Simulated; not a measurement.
In doubt: one-shot GW on d or f shells is unsure, so the values of those runs are not to be relied on; masses and optical values from hybrid runs of this build are listed as unsure (in some of the runs), which bears on the screening that GW takes from such a start.

Two G0W0 runs on NaFeN (P6_3mc).

```cif
data_structure
_symmetry_space_group_name_H-M 'P 1'
_symmetry_Int_Tables_number 1
_cell_length_a 2.9792
_cell_length_b 2.9792
_cell_length_c 9.6776
_cell_angle_alpha 90.000
_cell_angle_beta 90.000
_cell_angle_gamma 120.000
_cell_volume 74.39
loop_
_atom_site_label
_atom_site_type_symbol
_atom_site_fract_x
_atom_site_fract_y
_atom_site_fract_z
_atom_site_occupancy
Na1 Na 0.66667 0.33333 0.76069 1
Na2 Na 0.33333 0.66667 0.26069 1
Fe3 Fe 0.00000 0.00000 0.51817 1
Fe4 Fe 0.00000 0.00000 0.01817 1
N5 N 0.33333 0.66667 0.56578 1
N6 N 0.66667 0.33333 0.06578 1
```

The cell and positions are those that the Materials Project relaxed with its own functionals (PBE, PBE+U or r2SCAN), kept fixed.

The first (start PBE, 6×6×2 mesh, 589 empty bands, screening to 230 eV, PAW set soft_1 files; 1 × NVIDIA H100 80GB HBM3 (shared by 6 runs) with 3 threads of AMD EPYC 7R13 (Zen 3), shared host) gave, on its mesh: starting gap 0.34 eV, G0W0 gap 0.62 eV, RPA ε∞ (mean) 24.21, 68 s.

Question: The second changes start from PBE to HSE06. What does it give?

It gave: starting gap 1.19 eV, G0W0 gap 1.06 eV, RPA ε∞ (mean) 14.42, 91 s. The G0W0 gap moves by +0.44 eV, +0.85 eV from the start and −0.41 eV from the correction. Σc changes by +0.31 eV at the valence top and +2.17 eV at the conduction bottom, and Σx − Vxc between them by −2.28 eV.

Limits: not at the basis limit; no spin polarisation; d states lean on the start; coarse k mesh.

[Paths, hosts, dates, memory and timing lines, banners, echoed tables and standing remarks are left out of the program output.]

[Logs are printed without paths, hosts, clocks, repeated set-up lines and the standing remarks that a program may print on its own settings, such as how far it seeks lower states.]

[Runs of the session that timed out or met a known fault of the program may be left out.]

[Cells called generated may have been cut or substituted from an entry of the Crystallography Open Database or the Materials Project.]

[Hosts, paths, dates, database ids (printed as entryN), source tags and the programs' standing remarks are cut or masked in the printed files.]
